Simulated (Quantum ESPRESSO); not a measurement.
# Magnetic state of CrCl3 from several starts, part 2 of 2

Does CrCl3 prefer parallel or opposed moments, or none?

Quantum ESPRESSO 7.5; PBE with U = 3.5 eV on Cr d (ortho-atomic projectors); plane waves with GBRV 1.5 PBE potentials, no spin-orbit coupling.

So far, absolute magnetization (μB): step 2 (run 1, typed as ferro ++) 7.04.

## (3) Start 2: antiferro +−

Input file pw.in:

```
&CONTROL
  calculation = 'scf'
  prefix = 'pwscf'
  outdir = './tmp'
  pseudo_dir = './pseudo'
  disk_io = 'nowf'
/
&SYSTEM
  ibrav = 0
  celldm(1) = 8
  nat = 8
  ntyp = 3
  ecutwfc = 40
  ecutrho = 280
  nbnd = 47
  occupations = 'smearing'
  smearing = 'fd'
  degauss = 0.00367493
  nspin = 2
  starting_magnetization(1) = 0.2143
  starting_magnetization(2) = -0.2143
  starting_magnetization(3) = 0
/
&ELECTRONS
  conv_thr = 1.6d-08
  electron_maxstep = 150
  mixing_beta = 0.3
/
ATOMIC_SPECIES
Cr1    51.9961 cr_pbe_v1.5.uspp.F.UPF
Cr2    51.9961 cr_pbe_v1.5.uspp.F.UPF
Cl     35.4500 cl_pbe_v1.4.uspp.F.UPF
CELL_PARAMETERS alat
   0.7081878643461    0.4088724541223    1.4082561263661
  -0.7081878643461    0.4088724541223    1.4082561263661
   0.0000000000000   -0.8177449082446    1.4082561263661
ATOMIC_POSITIONS crystal
Cr1     0.3334694100    0.3334694100    0.3334694100
Cr2     0.6665305900    0.6665305900    0.6665305900
Cl      0.7189922000    0.0743753200    0.4306540800
Cl      0.9256246800    0.5693459200    0.2810078000
Cl      0.0743753200    0.4306540800    0.7189922000
Cl      0.5693459200    0.2810078000    0.9256246800
Cl      0.2810078000    0.9256246800    0.5693459200
Cl      0.4306540800    0.7189922000    0.0743753200
K_POINTS automatic
6 6 6 0 0 0
HUBBARD {ortho-atomic}
U Cr1-3d 3.5000
U Cr2-3d 3.5000
```

Launch:

```console
> OMP_NUM_THREADS=1 mpirun -n 4 pw.x -nk 4 -in pw.in > pw.out
```

Log:

```text
[banner, memory and clock lines left out]
Program PWSCF v.7.5 starts

     Message from routine setup:
     using ibrav=0 with symmetry is DISCOURAGED, use correct ibrav instead

     bravais-lattice index     =            0
     lattice parameter (alat)  =       8.0000  a.u.
     unit-cell volume          =    1252.6773 (a.u.)^3
     number of atoms/cell      =            8
     number of atomic types    =            3
     number of electrons       =        70.00
     number of Kohn-Sham states=           47
     kinetic-energy cutoff     =      40.0000  Ry
     charge density cutoff     =     280.0000  Ry
     scf convergence threshold =      1.6E-08
     mixing beta               =       0.3000
     number of iterations used =            8  plain     mixing
     Exchange-correlation=  SLA  PW   PBX  PBC
                           (   1   4   3   4   0   0   0)
     Hubbard projectors: ortho-atomic
     Hubbard parameters of DFT+U (Dudarev formulation) in eV:
     U(Cr1-3d) =  3.5000
     U(Cr2-3d) =  3.5000

     Internal variables: lda_plus_u =T, lda_plus_u_kind = 0

     Internal variables: orbital_resolved =F, hub_pot_fix =F, apply_U = F

     celldm(1)=   8.000000  celldm(2)=   0.000000  celldm(3)=   0.000000
     celldm(4)=   0.000000  celldm(5)=   0.000000  celldm(6)=   0.000000

     crystal axes: (cart. coord. in units of alat)
               a(1) = (   0.708188   0.408872   1.408256 )
               a(2) = (  -0.708188   0.408872   1.408256 )
               a(3) = (   0.000000  -0.817745   1.408256 )

     reciprocal axes: (cart. coord. in units 2 pi/alat)
               b(1) = (  0.706027  0.407625  0.236699 )
               b(2) = ( -0.706027  0.407625  0.236699 )
               b(3) = ( -0.000000 -0.815250  0.236699 )

     PseudoPot. # 1 for Cr read from file:
     cr_pbe_v1.5.uspp.F.UPF
     Pseudo is Ultrasoft + core correction, Zval = 14.0

     PseudoPot. # 2 for Cr read from file:
     cr_pbe_v1.5.uspp.F.UPF
     Pseudo is Ultrasoft + core correction, Zval = 14.0

     PseudoPot. # 3 for Cl read from file:
     cl_pbe_v1.4.uspp.F.UPF
     Pseudo is Ultrasoft + core correction, Zval =  7.0

     atomic species   valence    mass     pseudopotential
     Cr1              14.00    51.99610     Cr( 1.00)
     Cr2              14.00    51.99610     Cr( 1.00)
     Cl                7.00    35.45000     Cl( 1.00)

     Starting magnetic structure
     atomic species   magnetization
     Cr1             0.214
     Cr2            -0.214
     Cl              0.000

      3 Sym. Ops. (no inversion) found

   Cartesian axes

     site n.     atom                  positions (alat units)
         1        Cr1    tau(   1) = (  -0.0000000   0.0000000   1.4088310  )
         2        Cr2    tau(   2) = (  -0.0000000   0.0000000   2.8159374  )
         3        Cl     tau(   3) = (   0.4565099  -0.0277791   1.7237359  )
         4        Cl     tau(   4) = (   0.2523123   0.3814596   2.5010325  )
         5        Cl     tau(   5) = (  -0.2523123  -0.3814596   1.7237359  )
         6        Cl     tau(   6) = (   0.2041976  -0.4092387   2.5010325  )
         7        Cl     tau(   7) = (  -0.4565099   0.0277791   2.5010325  )
         8        Cl     tau(   8) = (  -0.2041976   0.4092387   1.7237359  )

     number of k points=    40  Fermi-Dirac smearing, width (Ry)=  0.0037
                       cart. coord. in units 2pi/alat
        k(    1) = (   0.0000000   0.0000000   0.0000000), wk =   0.0046296
        k(    2) = (  -0.0000000  -0.1358750   0.0394499), wk =   0.0277778
        k(    3) = (  -0.0000000  -0.2717501   0.0788998), wk =   0.0277778
        k(    4) = (   0.0000000   0.4076251  -0.1183497), wk =   0.0138889
        k(    5) = (  -0.1176712  -0.0679375   0.0788998), wk =   0.0277778
        [... 35 further k-points ...]

     Dense  grid:    99037 G-vectors     FFT dimensions: (  72,  72,  72)

     Smooth grid:    42879 G-vectors     FFT dimensions: (  54,  54,  54)

     Check: negative core charge=   -0.000003
     Generating pointlists ...
     new r_m :   0.2291 (alat units)  1.8324 (a.u.) for type    1
     new r_m :   0.2291 (alat units)  1.8324 (a.u.) for type    2
     new r_m :   0.2291 (alat units)  1.8324 (a.u.) for type    3

     Initial potential from superposition of free atoms

     starting charge      67.9999, renormalised to      70.0000

     negative rho (up, down):  4.762E-02 4.762E-02

     STARTING HUBBARD OCCUPATIONS:

     =================== HUBBARD OCCUPATIONS ===================
     ------------------------ ATOM    1 ------------------------
     Tr[ns(  1)] (up, down, total) =   3.40000  0.00000  3.40000
     Atomic magnetic moment for atom   1 =   3.40000
     [... lines left out ...]
     ------------------------ ATOM    2 ------------------------
     Tr[ns(  2)] (up, down, total) =   0.00000  3.40000  3.40000
     Atomic magnetic moment for atom   2 =  -3.40000
     [... lines left out ...]
     Number of occupied Hubbard levels =    6.8000

     Atomic wfc used for Hubbard projectors are orthogonalized

     Starting wfcs are   44 randomized atomic wfcs +    3 random wfcs

     Self-consistent Calculation

     iteration #  1     ecut=    40.00 Ry     beta= 0.30
     Davidson diagonalization with overlap
     ethr =  1.00E-02,  avg # of iterations =  5.3

     =================== HUBBARD OCCUPATIONS ===================
     ------------------------ ATOM    1 ------------------------
     Tr[ns(  1)] (up, down, total) =   3.69015  0.41895  4.10910
     Atomic magnetic moment for atom   1 =   3.27120
     [... lines left out ...]
     ------------------------ ATOM    2 ------------------------
     Tr[ns(  2)] (up, down, total) =   0.41894  3.69029  4.10924
     Atomic magnetic moment for atom   2 =  -3.27135
     [... lines left out ...]
     Number of occupied Hubbard levels =    8.2183

     Threshold (ethr) on eigenvalues was too large:
     Diagonalizing with lowered threshold

     Davidson diagonalization with overlap
     ethr =  4.76E-04,  avg # of iterations =  2.1

     negative rho (up, down):  4.682E-02 4.682E-02

     total energy              =    -551.07066592 Ry
     estimated scf accuracy    <       0.39883399 Ry

     total magnetization       =     0.00 Bohr mag/cell
     absolute magnetization    =     7.04 Bohr mag/cell

     iteration #  2     ecut=    40.00 Ry     beta= 0.30
     Davidson diagonalization with overlap
     ethr =  5.70E-04,  avg # of iterations =  2.1

     negative rho (up, down):  4.659E-02 4.659E-02

     total energy              =    -551.11410338 Ry
     estimated scf accuracy    <       0.08857023 Ry

     total magnetization       =     0.00 Bohr mag/cell
     absolute magnetization    =     6.90 Bohr mag/cell

     [... further iterations left out ...]

     iteration # 14     ecut=    40.00 Ry     beta= 0.30
     Davidson diagonalization with overlap
     ethr =  9.23E-11,  avg # of iterations =  2.0

     negative rho (up, down):  4.847E-02 4.847E-02

     total energy              =    -551.14592929 Ry
     estimated scf accuracy    <       0.00000003 Ry

     total magnetization       =    -0.00 Bohr mag/cell
     absolute magnetization    =     6.90 Bohr mag/cell

     iteration # 15     ecut=    40.00 Ry     beta= 0.30
     Davidson diagonalization with overlap
     ethr =  3.92E-11,  avg # of iterations =  2.0

     negative rho (up, down):  4.847E-02 4.847E-02

     Magnetic moment per site  (integrated on atomic sphere of radius R)
     atom   1 (R=0.229)  charge= 11.6857  magn=  2.8022
     atom   2 (R=0.229)  charge= 11.6857  magn= -2.8022
     atom   3 (R=0.229)  charge=  5.1235  magn=  0.0001
     atom   4 (R=0.229)  charge=  5.1235  magn= -0.0001
     atom   5 (R=0.229)  charge=  5.1235  magn=  0.0001
     atom   6 (R=0.229)  charge=  5.1235  magn= -0.0001
     atom   7 (R=0.229)  charge=  5.1235  magn= -0.0001
     atom   8 (R=0.229)  charge=  5.1235  magn=  0.0001

     End of self-consistent calculation

     =================== HUBBARD OCCUPATIONS ===================
     ------------------------ ATOM    1 ------------------------
     Tr[ns(  1)] (up, down, total) =   3.70243  0.54234  4.24477
     Atomic magnetic moment for atom   1 =   3.16009
     [... lines left out ...]
     ------------------------ ATOM    2 ------------------------
     Tr[ns(  2)] (up, down, total) =   0.54234  3.70243  4.24477
     Atomic magnetic moment for atom   2 =  -3.16009
     [... lines left out ...]
     Number of occupied Hubbard levels =    8.4895

     [... lines left out ...]
     the Fermi energy is     3.9517 ev

!    total energy              =    -551.14592939 Ry
     estimated scf accuracy    <          1.2E-09 Ry
     smearing contrib. (-TS)   =      -0.00000000 Ry
     internal energy E=F+TS    =    -551.14592939 Ry

     The total energy is F=E-TS. E is the sum of the following terms:
     one-electron contribution =    -380.34428872 Ry
     hartree contribution      =     210.22318140 Ry
     xc contribution           =    -101.71087471 Ry
     ewald contribution        =    -279.55707599 Ry
     Hubbard energy            =       0.24312864 Ry

     total magnetization       =    -0.00 Bohr mag/cell
     absolute magnetization    =     6.90 Bohr mag/cell

     convergence has been achieved in  15 iterations
```

Run time: 2.5 min. Hardware: 4 MPI ranks of Intel Xeon Platinum 8375C at 2.90GHz (Ice Lake), shared host; peak memory 1.3 GiB; 9.8 min of CPU time.

Spin moment in the atom's sphere by atom:

| atom | spin moment in the atom's sphere (μB) |
| --- | --- |
| Cr1 | 2.80 |
| Cr2 | -2.80 |
| Cl3 | 0.00 |
| Cl4 | 0.00 |
| Cl5 | 0.00 |
| Cl6 | 0.00 |
| Cl7 | 0.00 |
| Cl8 | 0.00 |

This step gave:

| Quantity | Value |
| --- | --- |
| smearing term TS | 1.22e-10 eV |
| magnetization | 0 μB |
| absolute magnetization | 6.905 μB |
| final state | antiferromagnetic |

Spin density in the ac plane of the conventional cell at fractional y = 0.000, with atoms of Cr and Cl within 0.2 Å of it.

Ten even steps from '0' (-2.9 e/Å³) to '9' (2.9 e/Å³), each cell a mean:
```
44444444444444444
44444444444444444
44444444444444444
44444444444444444
44444444444455544
55544444444455455
55555444555544455
97555544455445558
85554455544455568
55544455444445555
55455544444444455
44455544444444444
44444444555444444
44444445555544544
44444444444455544
02444445444454441
14445544455444431
44455544444444444
44444455554444444
44444455544444444
44444444444444444
44444444444444444
44444444444444444
44444444444444444
```
Columns run along a (6.0 Å), rows up along c (17.9 Å), edges of the conventional cell, whose origin can differ from the input's. Atoms in or near the plane, at fractional coordinates: Cr at (0.00, 0.67), Cr at (0.00, 0.33), Cl at (0.31, 0.26), Cl at (0.64, 0.07), Cl at (0.36, 0.93), Cl at (0.67, 0.41), Cl at (0.69, 0.74), Cl at (0.33, 0.59).

Valence density in the ac plane of the conventional cell at fractional y = 0.000, with atoms of Cr and Cl within 0.2 Å of it. It is the smooth field of the valence electrons, not physical close to the nuclei.

Ten steps, logarithmic in the rise over the least value, from '_' (0.01 × 1e0 e/Å³) to '@' (8.97 × 1e0 e/Å³), each cell a mean:
```
____..::--++++==--::....__________
____..==**++--**++--..____________
____..--++++++++==::______________
________..::::....________________
__________________..::----::..____
__......________::==**++**++--....
----::....____..::++**++++**==----
@@@@++::..........::--====----##@@
@@%%======++====::..........--**@@
::::--++**==++**==..______....::::
__..::==++++++==::..______________
______....::::..__________________
__________________..::----::..____
__......________::==**++**++--....
==--::....____..::++**++++**==----
@@@@++::..........::--====----##@@
@@%%======++==--::..........--**@@
::::--++**==++**==..______....::::
__..::==++++++==::..______________
______....::::..__________________
________________..::----::..______
______________..--++**++**==::____
______________::==**++++**++::..__
__________......::--====--::..____
```
Columns run along a (6.0 Å), rows up along c (17.9 Å), edges of the conventional cell, whose origin can differ from the input's. Atoms in or near the plane, at fractional coordinates: Cr at (0.00, 0.67), Cr at (0.00, 0.33), Cl at (0.31, 0.26), Cl at (0.64, 0.07), Cl at (0.36, 0.93), Cl at (0.67, 0.41), Cl at (0.69, 0.74), Cl at (0.33, 0.59).

## (4) Run 3 (no spin polarisation)

Changes to pw.in since step 3:

```diff
@@ -11,3 +11,3 @@
   nat = 8
-  ntyp = 3
+  ntyp = 2
   ecutwfc = 40
@@ -18,6 +18,2 @@
   degauss = 0.00367493
-  nspin = 2
-  starting_magnetization(1) = 0.2143
-  starting_magnetization(2) = -0.2143
-  starting_magnetization(3) = 0
 /
@@ -29,4 +25,3 @@
 ATOMIC_SPECIES
-Cr1    51.9961 cr_pbe_v1.5.uspp.F.UPF
-Cr2    51.9961 cr_pbe_v1.5.uspp.F.UPF
+Cr     51.9961 cr_pbe_v1.5.uspp.F.UPF
 Cl     35.4500 cl_pbe_v1.4.uspp.F.UPF
@@ -37,4 +32,4 @@
 ATOMIC_POSITIONS crystal
-Cr1     0.3334694100    0.3334694100    0.3334694100
-Cr2     0.6665305900    0.6665305900    0.6665305900
+Cr      0.3334694100    0.3334694100    0.3334694100
+Cr      0.6665305900    0.6665305900    0.6665305900
 Cl      0.7189922000    0.0743753200    0.4306540800
@@ -48,3 +43,2 @@
 HUBBARD {ortho-atomic}
-U Cr1-3d 3.5000
-U Cr2-3d 3.5000
+U Cr-3d 3.5000
```

Log:

```text
     [... lines left out ...]
Program PWSCF v.7.5 starts
     [... lines left out ...]
     number of atoms/cell      =            8
     [... lines left out ...]
     number of electrons       =        70.00
     number of Kohn-Sham states=           47
     kinetic-energy cutoff     =      40.0000  Ry
     charge density cutoff     =     280.0000  Ry
     scf convergence threshold =      1.6E-08
     [... lines left out ...]
      6 Sym. Ops., with inversion, found
     [... lines left out ...]
     number of k points=    40  Fermi-Dirac smearing, width (Ry)=  0.0037
     [... lines left out ...]
     iteration # 15     ecut=    40.00 Ry     beta= 0.30
     [... lines left out ...]
     Tr[ns(  1)] =   4.41636
     [... lines left out ...]
     Tr[ns(  2)] =   4.41636
     [... lines left out ...]
     the Fermi energy is     4.3324 ev
!    total energy              =    -550.58256430 Ry
     estimated scf accuracy    <       0.00000001 Ry
     smearing contrib. (-TS)   =      -0.00919960 Ry
     [... lines left out ...]
     convergence has been achieved in  15 iterations
```

Wall time 75 s (4 MPI ranks); peak memory 0.94 GiB; 5 min of CPU time.

Read from the output:

| Property | Result |
| --- | --- |
| smearing term TS | 0.1252 eV |
| final state | non-magnetic (no spin polarisation) |

## (5) Energies of the orders

An order is kept where moments of 0.15 μB or more survive with the typed signs; meshes match where a doubled cell samples the same k points as the first cell.

Orders:

| start | final state | typed order kept | energy over the lowest (meV a seeded atom) | largest site moment (μB) | net moment (μB a cell of the first run) | mesh matched | CPU time (s) |
| --- | --- | --- | --- | --- | --- | --- | --- |
| ferro ++ | ferromagnetic | yes | 0 | 2.833 | 6 | yes | 607.1 |
| antiferro +- | antiferromagnetic | yes | 17.98 | 2.802 | 0 | yes | 589.3 |
| no spin polarisation | non-magnetic | - | 3850 | 0 | 0 | yes | 299.3 |

## (6) Occupations of the corrected shells in the lowest state

Occupations of the Hubbard shells:

| block | type | shell | spin | electrons | occupation numbers |
| --- | --- | --- | --- | --- | --- |
| 1 | Cr | 3d | up | 3.717 | 0.373 0.373 0.990 0.990 0.990 |
| 1 | Cr | 3d | down | 0.5286 | 0.042 0.047 0.047 0.196 0.196 |
| 2 | Cr | 3d | up | 3.717 | 0.373 0.373 0.990 0.990 0.990 |
| 2 | Cr | 3d | down | 0.5286 | 0.042 0.047 0.047 0.196 0.196 |

## (7) What came out

| Item | Value |
| --- | --- |
| lowest state found | ferromagnetic (from ferro ++) |
| largest site moment | 2.83 μB |
| next state with moments | antiferromagnetic, 18.0 meV a seeded atom higher |
| state without moments (under the same U) | 3850 meV a seeded atom higher |

In words: Under a U the spinless run pays the Hubbard penalty of a partly filled shell, so its energy overstates what forming the moments gains. Only these 3 starts were compared; other wavevectors, canted and longer-period orders were not. In another run degenerate orbitals of a corrected shell are partly filled, so under the U its energy may be too high.

[Logs and program files are shortened in this print: banners, set-up blocks, solver, clock and traceback lines can be left out without a mark of their own.]

[Logs are printed without paths, hosts, clocks, repeated set-up lines and the standing remarks that a program may print on its own settings, such as how far it seeks lower states.]

[Hosts, paths, dates, database ids (printed as entryN), source tags and the programs' standing remarks are cut or masked in the printed files.]

[Where a cell is said to come from a database of computed structures, the database is the Materials Project.]
